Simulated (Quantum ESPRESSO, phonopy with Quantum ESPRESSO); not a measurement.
# CaO (Fm-3m): phonons against volume

Aim: how the vibrations of CaO shift with volume, and the expansion that follows.

Measurements to reproduce:
- heat capacity C_P per formula unit 42.2 J/mol/K and bulk modulus 113 GPa near room temperature (given in “High-Throughput Prediction of Finite-Temperature Properties using the Quasi-Harmonic Approximation”, 2016, arXiv:1603.06924)

Main program and level: Quantum ESPRESSO 7.5; DFT LDA, scalar-relativistic, plane waves, GBRV ultrasoft pseudopotentials.

This is a report of a sequence of runs, with most program output left out.

## 1. The starting structure

Symmetry: Fm-3m, No. 225, cubic system. The conventional cell has a = 4.813 Å, b = 4.813 Å, c = 4.813 Å, α = 90.00°, β = 90.00°, γ = 90.00°. Ca has 6 O at 2.41 Å nearest. O has 6 Ca at 2.41 Å nearest. Farther neighbours and most contacts between anions are not listed.

## 2. A first coarse run

Before spending time, one coarse run tells the gap and the pressure of the starting cell.

Contents of probe.in:

```
&control
   calculation = 'scf'
   prefix = 'x'
   outdir = './tmp'
   pseudo_dir = './pseudo'
   tprnfor = .true.
   tstress = .true.
   verbosity = 'high'
/
&system
   ibrav = 0
   nat = 2
   ntyp = 2
   ecutwfc = 45.0
   ecutrho = 270.0
   occupations = 'smearing'
   smearing = 'gaussian'
   degauss = 0.01
/
&electrons
   conv_thr = 1.0d-07
   mixing_beta = 0.7
   electron_maxstep = 100
/
ATOMIC_SPECIES
 Ca     40.0780  Ca.upf
 O      15.9990  O.upf
CELL_PARAMETERS angstrom
     0.000000000    2.406500000    2.406500000
     2.406500000    0.000000000    2.406500000
     2.406500000    2.406500000    0.000000000
ATOMIC_POSITIONS crystal
 Ca     0.000000000   0.000000000   0.000000000
 O      0.500000000   0.500000000   0.500000000
K_POINTS automatic
 6 6 6 0 0 0
```

Command:

```console
$ OMP_NUM_THREADS=1 mpirun -n 8 pw.x -nk 8 -in probe.in > probe.out
```

It took 1.3 s on 8 MPI ranks of Arm Neoverse V2, shared host; 9.7 s of CPU time.

A gap read on the k-mesh alone can miss the band edges.

Numbers from this step:

| Property | Result |
| --- | --- |
| volume per atom | 13.94 Å³ |
| pressure | -7.292 GPa |
| gap on the k-mesh | 3.490 eV |

The start is under -7.3 GPa at this level and looks like an insulator or semiconductor on this mesh.

## 3. Relaxation

The vibrations must be taken about the equilibrium of this functional, not about the starting cell, so the structure is relaxed.

Contents of relax.in:

```
&control
   calculation = 'vc-relax'
   prefix = 'x'
   outdir = './tmp'
   pseudo_dir = './pseudo'
   tprnfor = .true.
   tstress = .true.
   forc_conv_thr = 2.0d-05
   etot_conv_thr = 1.0d-07
   nstep = 40
/
&system
   ibrav = 0
   nat = 2
   ntyp = 2
   ecutwfc = 45.0
   ecutrho = 270.0
   occupations = 'fixed'
   nbnd = 10
/
&electrons
   conv_thr = 1.0d-11
   mixing_beta = 0.7
   electron_maxstep = 100
/
&ions
/
&cell
   press_conv_thr = 0.1
/
ATOMIC_SPECIES
 Ca     40.0780  Ca.upf
 O      15.9990  O.upf
CELL_PARAMETERS angstrom
     0.000000000    2.406500000    2.406500000
     2.406500000    0.000000000    2.406500000
     2.406500000    2.406500000    0.000000000
ATOMIC_POSITIONS crystal
 Ca     0.000000000   0.000000000   0.000000000
 O      0.500000000   0.500000000   0.500000000
K_POINTS automatic
 8 8 8 0 0 0
```

Command:

```console
$ OMP_NUM_THREADS=1 mpirun -n 8 pw.x -nk 8 -in relax.in > relax.out
```

The job ended after 6.1 s (8 MPI ranks; 48 s of CPU time).

The steps of the relaxation:

```
step  energy less that of the first step (eV)  largest force (eV/Å)  volume (Å³)
   1                                   0.0000                0.0000        27.87
   2                                  -0.0343                0.0000        26.85
   3                                  -0.0422                0.0000        26.02
   4                                  -0.0424                0.0000        26.11
   5                                  -0.0424                0.0000        26.11
   6                                  -0.0410                0.0000        26.11
```

```
conventional cell, symmetrised  before  after  change
                         a (Å)   4.813  4.709  -2.2 %
                         b (Å)   4.813  4.709  -2.2 %
                         c (Å)   4.813  4.709  -2.2 %
              volume (Å³/atom)   13.94  13.05  -6.3 %
```

The relaxed structure:

```
CELL_PARAMETERS angstrom
0.00000 2.35453 2.35453
2.35453 0.00000 2.35453
2.35453 2.35453 0.00000
ATOMIC_POSITIONS crystal
Ca 0.00000 0.00000 0.00000
O 0.50000 0.50000 0.50000
```

This step gave:

- volume per atom: 13.05 Å³
- pressure: 0.04900 GPa
- gap on the k-mesh: 3.452 eV

After the last step pw.x solved the final cell once more on a basis chosen for it, which moves the energy without moving the atoms.

## 4. Self-consistent run

A tight ground state at this cell gives the energy and pressure of this member.

Contents of scf.in:

```
&control
   calculation = 'scf'
   prefix = 'x'
   outdir = './tmp'
   pseudo_dir = './pseudo'
   tprnfor = .true.
   tstress = .true.
/
&system
   ibrav = 0
   nat = 2
   ntyp = 2
   ecutwfc = 45.0
   ecutrho = 270.0
   occupations = 'fixed'
   nbnd = 10
/
&electrons
   conv_thr = 1.0d-12
   mixing_beta = 0.7
   electron_maxstep = 100
/
ATOMIC_SPECIES
 Ca     40.0780  Ca.upf
 O      15.9990  O.upf
CELL_PARAMETERS angstrom
     0.000000000    2.354529689    2.354529689
     2.354529689    0.000000000    2.354529689
     2.354529689    2.354529689    0.000000000
ATOMIC_POSITIONS crystal
 Ca     0.000000000   0.000000000   0.000000000
 O      0.500000000   0.500000000   0.500000000
K_POINTS automatic
 8 8 8 0 0 0
```

Command:

```console
$ OMP_NUM_THREADS=1 mpirun -n 8 pw.x -nk 8 -in scf.in > scf.out
```

Elapsed: 1.8 s, on 8 MPI ranks; 14 s of CPU time.

On a basis chosen for the relaxed cell the pressure is 0.049 GPa, small enough for phonons.

## 5. Zone-centre response

In a polar crystal the Born charges and ε∞ give the long-range dipole term that a finite supercell misses.

Contents of ph.in:

```
phonons
&inputph
   prefix = 'x'
   outdir = './tmp'
   fildyn = 'x.dyn'
   tr2_ph = 1.0d-18
   epsil = .true.
/
0.000000000 0.000000000 0.000000000
```

scf.in is that of step 4.

Command:

```console
$ OMP_NUM_THREADS=1 mpirun -n 8 ph.x -nk 8 -in ph.in > ph.out
```

It took 19 s on 8 MPI ranks; 2.5 min of CPU time.

Numbers from this step:

| Property | Result |
| --- | --- |
| Γ frequencies | -11.21, -11.21, -11.21, 291.9, 291.9, 291.9 cm⁻¹ (negative: imaginary) |
| Γ symmetry | T_1u G_15 G_4- I, T_1u G_15 G_4- I, T_1u G_15 G_4- I, T_1u G_15 G_4- I, T_1u G_15 G_4- I, T_1u G_15 G_4- I |

ε∞:

```
3.88 0.00 0.00
0.00 3.88 0.00
0.00 0.00 3.88
```

Born charge (rows field, columns displacement), before the sum rule (e), principal values of the symmetric part by kind of site:

```
atom  atoms with these values    low  middle   high   mean
 Ca1                        1   2.38    2.38   2.38   2.38
  O2                        1  -2.38   -2.38  -2.38  -2.38
```

In full for Ca1:

```
2.38 0.00 0.00
0.00 2.38 0.00
0.00 0.00 2.38
```

The Born charges sum to zero within 1.0e-3 e; the rest is removed before use. Acoustic frequencies in this log differ from zero by the error of the sum rule, which ph.x does not impose.

## 6. A displaced supercell

One atom (for the harmonic constants) or a pair of atoms (for the cubic ones) is moved by a few hundredths of an ångström; the forces on all atoms give a column of force constants. The threshold is tight because the forces are small.

System of this step: CaO. The structure is orthorhombic, space group Imm2 (No. 44). Conventional cell: a = 6.660 Å, b = 9.418 Å, c = 6.660 Å, α = 90.00°, β = 90.00°, γ = 90.00°. Nearest to Ca lie 6 O at 2.34 to 2.37 Å. Nearest to Ca lie 6 O at 2.35 Å. Ca has 6 O at 2.35 Å nearest. Nearest to O lie 6 Ca at 2.35 Å. Farther neighbours and most contacts between anions are not listed.

Contents of disp-00001.in:

```
&control
   calculation = 'scf'
   prefix = 'x'
   outdir = './tmp'
   pseudo_dir = './pseudo'
   tprnfor = .true.
   disk_io = 'none'
/
&system
   ibrav = 0
   nat = 16
   ntyp = 2
   ecutwfc = 45.0
   ecutrho = 270.0
   occupations = 'fixed'
   nbnd = 66
/
&electrons
   conv_thr = 1.0d-11
   mixing_beta = 0.7
   electron_maxstep = 100
/
ATOMIC_SPECIES
 Ca     40.0780  Ca.upf
 O      15.9990  O.upf
CELL_PARAMETERS angstrom
     0.000000000    4.709059378    4.709059378
     4.709059378    0.000000000    4.709059378
     4.709059378    4.709059378    0.000000000
ATOMIC_POSITIONS crystal
 Ca     0.003003176   0.000000000   0.000000000
 Ca     0.500000000   0.000000000   0.000000000
 Ca     0.000000000   0.500000000   0.000000000
 Ca     0.500000000   0.500000000   0.000000000
 Ca     0.000000000   0.000000000   0.500000000
 Ca     0.500000000   0.000000000   0.500000000
 Ca     0.000000000   0.500000000   0.500000000
 Ca     0.500000000   0.500000000   0.500000000
 O      0.250000000   0.250000000   0.250000000
 O      0.750000000   0.250000000   0.250000000
 O      0.250000000   0.750000000   0.250000000
 O      0.750000000   0.750000000   0.250000000
 O      0.250000000   0.250000000   0.750000000
 O      0.750000000   0.250000000   0.750000000
 O      0.250000000   0.750000000   0.750000000
 O      0.750000000   0.750000000   0.750000000
K_POINTS automatic
 3 3 3 0 0 0
```

Command:

```console
$ OMP_NUM_THREADS=1 mpirun -n 4 pw.x -nk 4 -in disp-00001.in > disp-00001.out
```

The job ended after 46 s (4 MPI ranks).

Force by atom:

```
atom  x (eV/Å)  y (eV/Å)  z (eV/Å)   size
 Ca1     0.000    -0.136    -0.136  0.192
 Ca2     0.000     0.059     0.059  0.083
 Ca3     0.039    -0.006     0.020  0.044
 Ca4    -0.039     0.020    -0.006  0.044
 Ca5     0.039     0.020    -0.006  0.044
 Ca6    -0.039    -0.006     0.020  0.044
 Ca7     0.000    -0.019    -0.019  0.026
 Ca8     0.000     0.017     0.017  0.023
  O9     0.000    -0.003    -0.003  0.004
 O10     0.000     0.009     0.009  0.012
 O11     0.000     0.013     0.009  0.015
 O12     0.000     0.009     0.010  0.013
 O13     0.000     0.009     0.013  0.015
 O14     0.000     0.010     0.009  0.013
 O15     0.000     0.009     0.009  0.012
 O16     0.000    -0.003    -0.003  0.004
```

At this level the gap is 3.45 eV on the k-mesh of the self-consistent run, which can miss the band edges.

## 7. Forces on a displaced cell

disp-00002.in, as its differences from disp-00001.in of step 6:

```diff
@@ -30,3 +30,3 @@
 ATOMIC_POSITIONS crystal
- Ca     0.003003176   0.000000000   0.000000000
+ Ca     0.000000000   0.000000000   0.000000000
  Ca     0.500000000   0.000000000   0.000000000
@@ -38,3 +38,3 @@
  Ca     0.500000000   0.500000000   0.500000000
- O      0.250000000   0.250000000   0.250000000
+ O      0.253003176   0.250000000   0.250000000
  O      0.750000000   0.250000000   0.250000000
```

Command:

```console
$ OMP_NUM_THREADS=1 mpirun -n 4 pw.x -nk 4 -in disp-00002.in > disp-00002.out
```

Elapsed: 50 s, on 4 MPI ranks; 3.3 min of CPU time.

## 8. Lattice dynamics at this volume, V/V0 1

This step: DFT LDA, scalar-relativistic, plane waves, GBRV ultrasoft pseudopotentials (phonopy with Quantum ESPRESSO 4.10.0 / 7.5).

Wall time 50 s (8 threads).

Numbers from this step:

```
point group                              : m-3m
highest frequency                        : 570.5 cm⁻¹
Debye temperature from the second moment : 586 K
lowest frequency on the path             : 0 cm⁻¹
zero-point energy                        : 0.1118 eV/cell
Γ frequencies                            : 0, 0, 0, 292.0, 292.0, 292.0 cm⁻¹ (negative: imaginary)
```

Phonopy, LO-TO term from ph.x's tensors. Phonon branches along the path, in cm⁻¹:

```
    point  branch 1  branch 2  branch 3  branch 4  branch 5  branch 6
        Γ         0         0         0       292       292       570
  halfway       162       162       240       320       320       498
        X       205       205       312       316       316       393
  halfway       204       231       310       316       329       388
        U       201       281       298       315       363       378
jump to K       201       281       298       315       363       378
  halfway       157       191       263       299       336       515
        Γ         0         0         0       292       292       570
  halfway       142       142       244       306       306       544
        L       190       190       325       325       384       487
  halfway       200       236       321       339       350       434
        W       242       278       278       332       360       360
  halfway       224       232       306       324       331       384
        X       205       205       312       316       316       393
```

Harmonic. Thermo, by row:

```
T (K)  F_vib (meV/atom)  S (J/mol-atom/K)  C_V (J/mol-atom/K)
    0             55.92                 0                   0
   50             55.88             0.352               1.293
  100             55.11             3.025               7.536
  150             52.48             7.246               13.32
  200             47.58             11.63               17.05
  250             40.48             15.71               19.36
  300             31.37             19.38               20.84
  350             20.46             22.67               21.81
  400              7.94             25.62               22.48
  450             -6.05              28.3               22.97
  500            -21.35             30.74               23.32
  550            -37.87             32.98               23.59
  600             -55.5             35.04                23.8
  650            -74.16             36.95               23.96
  700            -93.78             38.73               24.09
  750            -114.3              40.4                24.2
  800            -135.6             41.96               24.29
  850            -157.8             43.44               24.36
  900            -180.6             44.83               24.42
  950            -204.2             46.15               24.47
 1000            -228.5             47.41               24.52
```

The modes has structure finer than the step of the table below, so its rows give means over 20 cm⁻¹, whole bins alone (the curve runs from -10 to 597 cm⁻¹). Peaks (cm⁻¹: height): Ca 196.0: 0.0311, 302.8: 0.0206; O 321.9: 0.0595.

Phonopy on the run's constants, 21x21x21 mesh, Gaussian sigma 4.3 cm⁻¹. The modes by wavenumber; means over each step; values in 1/cm⁻¹/cell:

```
wavenumber (cm⁻¹)       Ca        O
                0   1.1e-5   3.8e-6
               20   3.1e-5   1.0e-5
               40   1.5e-4   5.5e-5
               60   3.7e-4   1.3e-4
               80   7.5e-4   2.5e-4
              100  0.00123   3.7e-4
              120  0.00215   5.6e-4
              140  0.00365   7.6e-4
              160  0.00698  0.00107
              180   0.0166  0.00138
              200   0.0280  0.00218
              220   0.0159  0.00139
              240   0.0109   9.7e-4
              260  0.00901   9.0e-4
              280  0.00675  0.00140
              300   0.0160   0.0157
              320   0.0148   0.0475
              340  0.00631   0.0210
              360  0.00337   0.0105
              380  0.00110  0.00512
              400   2.7e-4  0.00625
              420   4.0e-4  0.00550
              440   5.5e-4  0.00540
              460   7.2e-4  0.00554
              480   8.7e-4  0.00539
              500   9.8e-4  0.00409
              520   9.3e-4  0.00308
              540   7.8e-4  0.00227
              560   4.6e-4  0.00122
              580   2.6e-5   6.5e-5
```

No LO-TO term. The modes at Γ (shares of kinetic energy by element, %):

```
mode  frequency (cm⁻¹)  symmetry  Ca %  O %
   1               0.0       T1u    71   29
   2               0.0       T1u    71   29
   3               0.0       T1u    71   29
   4             292.0       T1u    29   71
   5             292.0       T1u    29   71
   6             292.0       T1u    29   71
```

Displacements in mode 4 (292.0 cm⁻¹), the largest set to 1:
```
Ca1  0.00  0.08 -0.40
O2   0.00 -0.21  1.00
```

No mode is imaginary beyond numerical noise along the path.

The time given is that of the 2 pw.x runs on displaced cells behind this step, not all of which are shown.

## 9. Ground state at this cell, V/V0 1.015

This step: DFT LDA, scalar-relativistic, plane waves, GBRV ultrasoft pseudopotentials (Quantum ESPRESSO 7.5).

System of this step: CaO. Symmetry: Fm-3m, No. 225, cubic system. The conventional cell has a = 4.732 Å, b = 4.732 Å, c = 4.732 Å, α = 90.00°, β = 90.00°, γ = 90.00°. Ca has 6 O at 2.37 Å nearest. Nearest to O lie 6 Ca at 2.37 Å. Farther neighbours and most contacts between anions are not listed.

Edit scf.in of step 5 so:

```diff
@@ -26,5 +26,5 @@
 CELL_PARAMETERS angstrom
-     0.000000000    2.354529689    2.354529689
-     2.354529689    0.000000000    2.354529689
-     2.354529689    2.354529689    0.000000000
+     0.000000000    2.366243960    2.366243960
+     2.366243960    0.000000000    2.366243960
+     2.366243960    2.366243960    0.000000000
 ATOMIC_POSITIONS crystal
```

Command:

```console
$ OMP_NUM_THREADS=1 mpirun -n 8 pw.x -nk 8 -in scf.in > scf.out
```

It took 1.9 s on 8 MPI ranks; 14 s of CPU time.

At this level the gap is 3.46 eV on the k-mesh of the self-consistent run, which can miss the band edges.

## 10. Zone-centre response

ph.in is that of step 5.

scf.in is that of step 9.

Command:

```console
$ OMP_NUM_THREADS=1 mpirun -n 8 ph.x -nk 8 -in ph.in > ph.out
```

Wall time 19 s (8 MPI ranks); 2.6 min of CPU time.

The Born charges sum to zero within 9.7e-4 e; the rest is removed before use. Acoustic frequencies in this log differ from zero by the error of the sum rule, which ph.x does not impose.

## 11. A displaced supercell

System of this step: CaO. Symmetry: Imm2, No. 44, orthorhombic system. The conventional cell has a = 6.693 Å, b = 9.465 Å, c = 6.693 Å, α = 90.00°, β = 90.00°, γ = 90.00°. Nearest to Ca lie 6 O at 2.35 to 2.38 Å. Nearest to Ca lie 6 O at 2.37 Å. Nearest to O lie 6 Ca at 2.37 Å. Farther neighbours and most contacts between anions are not listed.

Edit disp-00001.in of step 6 so:

```diff
@@ -26,7 +26,7 @@
 CELL_PARAMETERS angstrom
-     0.000000000    4.709059378    4.709059378
-     4.709059378    0.000000000    4.709059378
-     4.709059378    4.709059378    0.000000000
+     0.000000000    4.732487920    4.732487920
+     4.732487920    0.000000000    4.732487920
+     4.732487920    4.732487920    0.000000000
 ATOMIC_POSITIONS crystal
- Ca     0.003003176   0.000000000   0.000000000
+ Ca     0.002988309   0.000000000   0.000000000
  Ca     0.500000000   0.000000000   0.000000000
```

Command:

```console
$ OMP_NUM_THREADS=1 mpirun -n 4 pw.x -nk 4 -in disp-00001.in > disp-00001.out
```

Elapsed: 46 s, on 4 MPI ranks; 3.1 min of CPU time.

## 12. Lattice dynamics at this volume, V/V0 1.015

This step: DFT LDA, scalar-relativistic, plane waves, GBRV ultrasoft pseudopotentials (phonopy with Quantum ESPRESSO 4.10.0 / 7.5).

Wall time 49 s (8 threads); 6.3 min of CPU time.

No mode is imaginary beyond numerical noise along the path. The highest zone-centre mode (no LO–TO term) moved by -3.8 % for a volume change of +1.5 %.

The time given is that of the 2 pw.x runs on displaced cells behind this step, not all of which are shown.

## 13. Ground state at this cell, V/V0 0.985

This step: DFT LDA, scalar-relativistic, plane waves, GBRV ultrasoft pseudopotentials (Quantum ESPRESSO 7.5).

System of this step: CaO. The structure is cubic, space group Fm-3m (No. 225). Conventional cell: a = 4.685 Å, b = 4.685 Å, c = 4.685 Å, α = 90.00°, β = 90.00°, γ = 90.00°. Nearest to Ca lie 6 O at 2.34 Å. Nearest to O lie 6 Ca at 2.34 Å. Farther neighbours and most contacts between anions are not listed.

Edit scf.in of step 10 so:

```diff
@@ -26,5 +26,5 @@
 CELL_PARAMETERS angstrom
-     0.000000000    2.366243960    2.366243960
-     2.366243960    0.000000000    2.366243960
-     2.366243960    2.366243960    0.000000000
+     0.000000000    2.342697682    2.342697682
+     2.342697682    0.000000000    2.342697682
+     2.342697682    2.342697682    0.000000000
 ATOMIC_POSITIONS crystal
```

Command:

```console
$ OMP_NUM_THREADS=1 mpirun -n 8 pw.x -nk 8 -in scf.in > scf.out
```

The job ended after 1.9 s (8 MPI ranks).

The run ends at a pressure of 2.07 GPa.

## 14. Born charges and dielectric tensor

ph.in is that of step 10.

scf.in is that of step 13.

Command:

```console
$ OMP_NUM_THREADS=1 mpirun -n 8 ph.x -nk 8 -in ph.in > ph.out
```

Run time: 19 s. Hardware: 8 MPI ranks.

ε∞:

```
3.89 0.00 0.00
0.00 3.89 0.00
0.00 0.00 3.89
```

The Born charges sum to zero within 0.0011 e; the rest is removed before use. Acoustic frequencies in this log differ from zero by the error of the sum rule, which ph.x does not impose.

[end of part 1 of 3]

[Logs are printed without paths, hosts, clocks, repeated set-up lines and the standing remarks that a program may print on its own settings, such as how far it seeks lower states.]

[Hosts, paths, dates, database ids (printed as entryN), source tags and the programs' standing remarks are cut or masked in the printed files.]

[A step with changed settings may run another functional than the one named; its input shows which.]

[Pressures of single members of a volume series are the stress at the run's cutoff; with an incomplete basis they can lie off −dE/dV of the same runs, and they are not shown converged.]
